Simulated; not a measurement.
# KCrF3: which magnetic order is lowest, part 2 of 2

Wanted: the moments of KCrF3 and the energy of each order that was tried.

Plane-wave spin-polarised DFT; first run at PBEsol with U = 3.5 eV on Cr d; each input names its own settings.

So far, largest site moment (μB): step 2 (start 1: ferro +) 3.16; step 3 (start 2: antiferro q=(1/2,1/2,1/2) +−) 3.15; step 4 (start 3: antiferro q=(0,1/2,1/2) +−) 3.15.

## Step 5: Order 4, typed as antiferro q=(0,0,1/2) +−

Level of this step: PBEsol with U = 3.5 eV on Cr d; plane-wave spin-polarised DFT, collinear, PAW, self-consistent single point; PAW set soft_1.

The density is converged from the given moments; the state reached depends on that start.

The shells start from the occupation matrices of the lowest run so far, in the hope that the orders share one orbital state.

The cell is doubled to 10 atoms to hold this order.

This run holds the same structure in another cell (b 8.187 → 4.094 Å, c 6.158 → 9.201 Å, α 48.3 → 90.0°).

File input.yaml:

```yaml
crystal:
  lattice:
    - [4.09361, 0.0, 0.0]
    - [0.0, 4.09361, 0.0]
    - [0.0, 0.0, 9.201274]
  atoms:
    - { symbol: K, position: [0.5, 0.5, 0.25] }
    - { symbol: K, position: [0.5, 0.5, 0.75] }
    - { symbol: Cr, position: [0.0, 0.0, 0.0], spin: 3.0 }
    - { symbol: Cr, position: [0.0, 0.0, 0.5], spin: -3.0 }
    - { symbol: F, position: [0.0, 0.0, 0.25] }
    - { symbol: F, position: [0.0, 0.0, 0.75] }
    - { symbol: F, position: [0.0, 0.5, 0.0] }
    - { symbol: F, position: [0.0, 0.5, 0.5] }
    - { symbol: F, position: [0.5, 0.0, 0.0] }
    - { symbol: F, position: [0.5, 0.0, 0.5] }
magnetization:
  spin_polarized: true
kpoints:
  mp_grid: { grid: [8, 8, 3] }
hamiltonian:
  xc: pbesol
  hubbard:
    occupation_matrices:
      a1_more:
        matrix:
          - [0.9769, 0.0, 0.0, 0.0, 0.0]
          - [0.0, 0.993, 0.0, 0.0, 0.0]
          - [0.0, 0.0, 0.993, 0.0, 0.0]
          - [0.0, 0.0, 0.0, 0.1552, 0.0]
          - [0.0, 0.0, 0.0, 0.0, 0.9895]
      a1_less:
        matrix:
          - [0.0763, 0.0, 0.0, 0.0, 0.0]
          - [0.0, 0.0369, 0.0, 0.0, 0.0]
          - [0.0, 0.0, 0.0369, 0.0, 0.0]
          - [0.0, 0.0, 0.0, 0.1128, 0.0]
          - [0.0, 0.0, 0.0, 0.0, 0.0488]
    sites:
      - { site: 2, l: d, u_eff: 3.5, starting_ns: [{ spin: up, occupation_matrix: a1_more }, { spin: down, occupation_matrix: a1_less }] }
      - { site: 3, l: d, u_eff: 3.5, starting_ns: [{ spin: up, occupation_matrix: a1_less }, { spin: down, occupation_matrix: a1_more }] }
    projectors: ortho-atomic
  pseudopotentials: { kind: paw, paw: { folder: soft_1 }, xc_functional: pbe }
scf:
  occupations: { method: fermi_dirac, width: 0.05 }
  lower_state_search: "off"
checkpoint:
  write: ground.run
  compress: false
  write_wavefunctions: false
  write_every: 100000
```

The run is started by

```
$ dft run input.yaml --threads 4 --pin off --max-ram 8192MiB --backend cpu --events-out ev --progress --plain --runs-dir out
```

Numbers of over 12 decimals in the logs are rounded to 6 here.

Output:

```text
[...]
Crystal: 10 atoms, lattice volume = 154.192 Å³
Basis set: ecut = 420 eV, 3047 PW (Γ)
Bands: 57, of which v1, the nominal top of the filled ones, is band 44 counted from 1 (43 counted from 0)
Symmetry: 16 space group operations
[...]
k-points: 30 of 192
[...]
Starting moments: Σ|m| = 6 μB on 2 of 10 sites
[...]
Free energy (F): -14538.197268 eV
[...]
Internal energy: -14538.197268 eV  (E = F + TS)
E sigma→0 (E₀):  -14538.197268 eV
Entropy (-TS):   -0.000000 eV (-0.000 meV/atom)
Fermi energy:    6.530876 eV
[...]
--- Specified on-site occupations, and those of the state reported ---
  electrons in the specified blocks: 8.8386 specified, 8.8345 found
[...]
Occupation matrices written to <dir>
[key lines of the parts left out:]
SCF converged after 13 iterations
Magnetization: 0.0000 μB (44.0000 up, 44.0000 down)
```

Wall time 7.5 s (4 threads of Arm Neoverse V1, shared host); peak memory 0.77 GiB.

The run ends antiferromagnetic, with moments up to 3.16 μB, 1.28 meV an atom below the first run in free energy.

## Step 6: Order 5, typed as antiferro q=(0,1/2,0) +−

To compare like with like, the orbital state of the lowest run so far is carried over.

The cell is doubled to 10 atoms to hold this order.

This run holds the same structure in another cell (b 4.094 → 8.187 Å, c 9.201 → 4.601 Å).

input.yaml, the sections that differ from step 5:

```yaml
crystal:
  lattice:
    - [4.09361, 0.0, 0.0]
    - [0.0, 8.18722, 0.0]
    - [0.0, 0.0, 4.600637]
  atoms:
    - { symbol: K, position: [0.5, 0.25, 0.5] }
    - { symbol: K, position: [0.5, 0.75, 0.5] }
    - { symbol: Cr, position: [0.0, 0.0, 0.0], spin: 3.0 }
    - { symbol: Cr, position: [0.0, 0.5, 0.0], spin: -3.0 }
    - { symbol: F, position: [0.0, 0.0, 0.5] }
    - { symbol: F, position: [0.0, 0.5, 0.5] }
    - { symbol: F, position: [0.0, 0.25, 0.0] }
    - { symbol: F, position: [0.0, 0.75, 0.0] }
    - { symbol: F, position: [0.5, 0.0, 0.0] }
    - { symbol: F, position: [0.5, 0.5, 0.0] }
kpoints:
  mp_grid: { grid: [8, 4, 6] }
# magnetization, hamiltonian, scf, checkpoint: as in step 5
```

Output:

```text
[...]
Crystal: 10 atoms, lattice volume = 154.192 Å³
Basis set: ecut = 420 eV, 3021 PW (Γ)
Bands: 57, of which v1, the nominal top of the filled ones, is band 44 counted from 1 (43 counted from 0)
Symmetry: 8 space group operations
[...]
k-points: 60 of 192
[...]
Starting moments: Σ|m| = 6 μB on 2 of 10 sites
[...]
Free energy (F): -14538.185470 eV
[...]
Internal energy: -14538.185469 eV  (E = F + TS)
E sigma→0 (E₀):  -14538.185470 eV
Entropy (-TS):   -0.000001 eV (-0.000 meV/atom)
Fermi energy:    6.950781 eV
[...]
--- Specified on-site occupations, and those of the state reported ---
  electrons in the specified blocks: 8.8386 specified, 8.8331 found
[...]
Occupation matrices written to <dir>
[key lines of the parts left out:]
SCF converged after 17 iterations
Magnetization: 0.0000 μB (44.0000 up, 44.0000 down)
```

The job ended after 19 s (4 threads; peak memory 1.1 GiB).

The run ends antiferromagnetic, with moments up to 3.16 μB, 0.0985 meV an atom below the first run in free energy.

## Step 7: Order 6, typed as ferro +

An open shell under U can end in several orbital states, so this order is run again from the occupation matrices of the lowest run so far.

File input.yaml:

```yaml
crystal:
  lattice:
    - [4.09361, 0.0, 0.0]
    - [0.0, 4.09361, 0.0]
    - [0.0, 0.0, 4.600637]
  atoms:
    - { symbol: K, position: [0.5, 0.5, 0.5] }
    - { symbol: Cr, position: [0.0, 0.0, 0.0], spin: 3.0 }
    - { symbol: F, position: [0.0, 0.0, 0.5] }
    - { symbol: F, position: [0.0, 0.5, 0.0] }
    - { symbol: F, position: [0.5, 0.0, 0.0] }
magnetization:
  spin_polarized: true
kpoints:
  mp_grid: { grid: [8, 8, 6] }
hamiltonian:
  xc: pbesol
  hubbard:
    occupation_matrices:
      a1_more:
        matrix:
          - [0.9769, 0.0, 0.0, 0.0, 0.0]
          - [0.0, 0.993, 0.0, 0.0, 0.0]
          - [0.0, 0.0, 0.993, 0.0, 0.0]
          - [0.0, 0.0, 0.0, 0.1552, 0.0]
          - [0.0, 0.0, 0.0, 0.0, 0.9895]
      a1_less:
        matrix:
          - [0.0763, 0.0, 0.0, 0.0, 0.0]
          - [0.0, 0.0369, 0.0, 0.0, 0.0]
          - [0.0, 0.0, 0.0369, 0.0, 0.0]
          - [0.0, 0.0, 0.0, 0.1128, 0.0]
          - [0.0, 0.0, 0.0, 0.0, 0.0488]
    sites:
      - { site: 1, l: d, u_eff: 3.5, starting_ns: [{ spin: up, occupation_matrix: a1_more }, { spin: down, occupation_matrix: a1_less }] }
    projectors: ortho-atomic
  pseudopotentials: { kind: paw, paw: { folder: soft_1 }, xc_functional: pbe }
scf:
  occupations: { method: fermi_dirac, width: 0.05 }
  lower_state_search: "off"
checkpoint:
  write: ground.run
  compress: false
  write_wavefunctions: false
  write_every: 100000
```

Output:

```text
[...]
Crystal: 5 atoms, lattice volume = 77.096 Å³
Basis set: ecut = 420 eV, 1511 PW (Γ)
Bands: 29, of which v1, the nominal top of the filled ones, is band 22 counted from 1 (21 counted from 0)
Symmetry: 16 space group operations
[...]
k-points: 60 of 384
[...]
Starting moments: Σ|m| = 3 μB on 1 of 5 sites
[...]
Free energy (F): -7269.092243 eV
[...]
Internal energy: -7269.092226 eV  (E = F + TS)
E sigma→0 (E₀):  -7269.092234 eV
Entropy (-TS):   -0.000017 eV (-0.003 meV/atom)
Fermi energy:    6.860721 eV
[...]
--- Specified on-site occupations, and those of the state reported ---
  electrons in the specified blocks: 4.4193 specified, 4.4156 found
[...]
Occupation matrices written to <dir>
[key lines of the parts left out:]
SCF converged after 12 iterations
Magnetization: 4.0000 μB (24.0000 up, 20.0000 down)
```

Wall time 5.8 s (4 threads); peak memory 0.51 GiB; 20 s of CPU time.

The run ends ferromagnetic, with moments up to 3.16 μB.

It ends on the same state as the earlier run of this order.

## Step 8: Ranking

Lowest of the starts tried; no proof of the ground state. Ranking, by row:

```
                 typed order        final state  order kept  energy over the lowest (meV an atom)  energy (meV a magnetic atom)  largest moment (μB)  net moment (μB a cell)  atoms
antiferro q=(1/2,1/2,1/2) +-  antiferromagnetic         yes                                     0                             0                 3.15                       0     10
  antiferro q=(0,1/2,1/2) +-  antiferromagnetic         yes                                 0.192                         0.958                3.154                       0     10
    antiferro q=(0,0,1/2) +-  antiferromagnetic         yes                                   0.5                           2.5                3.158                       0     10
    antiferro q=(0,1/2,0) +-  antiferromagnetic         yes                                  1.68                         8.399                3.161                       0     10
                     ferro +      ferromagnetic         yes                                 1.778                         8.891                3.165                       4      5
```

## Step 9: Against a Heisenberg model

Couplings from a run on the lowest state (constrained moments), for some of the shells:

```
 pair  distance (Å)  mean J (meV)  range within the shell (meV)
Cr–Cr          4.09        -0.250                             0
Cr–Cr          4.60         -2.29                             0
Cr–Cr          5.79       0.00182                             0
Cr–Cr          6.16        0.0367                             0
Cr–Cr          7.39      -0.00166                             0
Cr–Cr          8.19        0.0383                             0
Cr–Cr          9.15       -2.4e-4                             0
Cr–Cr          9.20          0.02                             0
```

With E = −Σ J e·e over ordered pairs, summed pair by pair out to 10.87 Å, the orders cost (meV a magnetic atom):

```
                 typed order  self-consistent  from the couplings
antiferro q=(1/2,1/2,1/2) +-              0.0                 0.0
  antiferro q=(0,1/2,1/2) +-              1.0                 1.3
    antiferro q=(0,0,1/2) +-              2.5                 2.6
    antiferro q=(0,1/2,0) +-              8.4                10.5
                     ferro +              8.9                11.2
```

## Step 10: Results

| Item | Value |
| --- | --- |
| lowest state found | antiferromagnetic (typed antiferro q=(1/2,1/2,1/2) +−) |
| largest site moment in that state | 3.15 μB |
| net moment a cell in that state | 0 μB |
| next state | antiferromagnetic, 0.958 meV a magnetic atom higher |

What this shows: Of the runs that finished, the antiferromagnetic state from the start «antiferro q=(1/2,1/2,1/2) +−» lies lowest, with moments up to 3.15 μB, 0.96 meV a magnetic atom below the next, another antiferromagnetic state. The two lowest states lie so close that the mesh, the functional or spin–orbit coupling could swap them. The moments on Cr change by no more than 1 % between the orders, so they keep their size. The couplings rank the orders as the self-consistent runs do; the largest miss is 2.31 meV, on an order at 8.89 meV.

Caveats: The k meshes of the cells are not all equivalent, which blurs small differences. Only the starts of this study were tried, which is no proof of the ground state: further patterns and wavevectors are not in the ranking. The cell is a computed entry of a database, at its computed volume; whether it is the phase that this substance takes at low temperature was not checked, so the results belong to this structure alone. The program's own search for lower states was off in the run that this rests on.

[Logs and program files are shortened in this print: banners, set-up blocks, solver, clock and traceback lines can be left out without a mark of their own.]

[Logs are printed without paths, hosts, clocks, repeated set-up lines and the standing remarks that a program may print on its own settings, such as how far it seeks lower states.]

[Hosts, paths, dates, database ids (printed as entryN), source tags and the programs' standing remarks are cut or masked in the printed files.]

[Where a cell is said to come from a database of computed structures, the database is the Materials Project.]
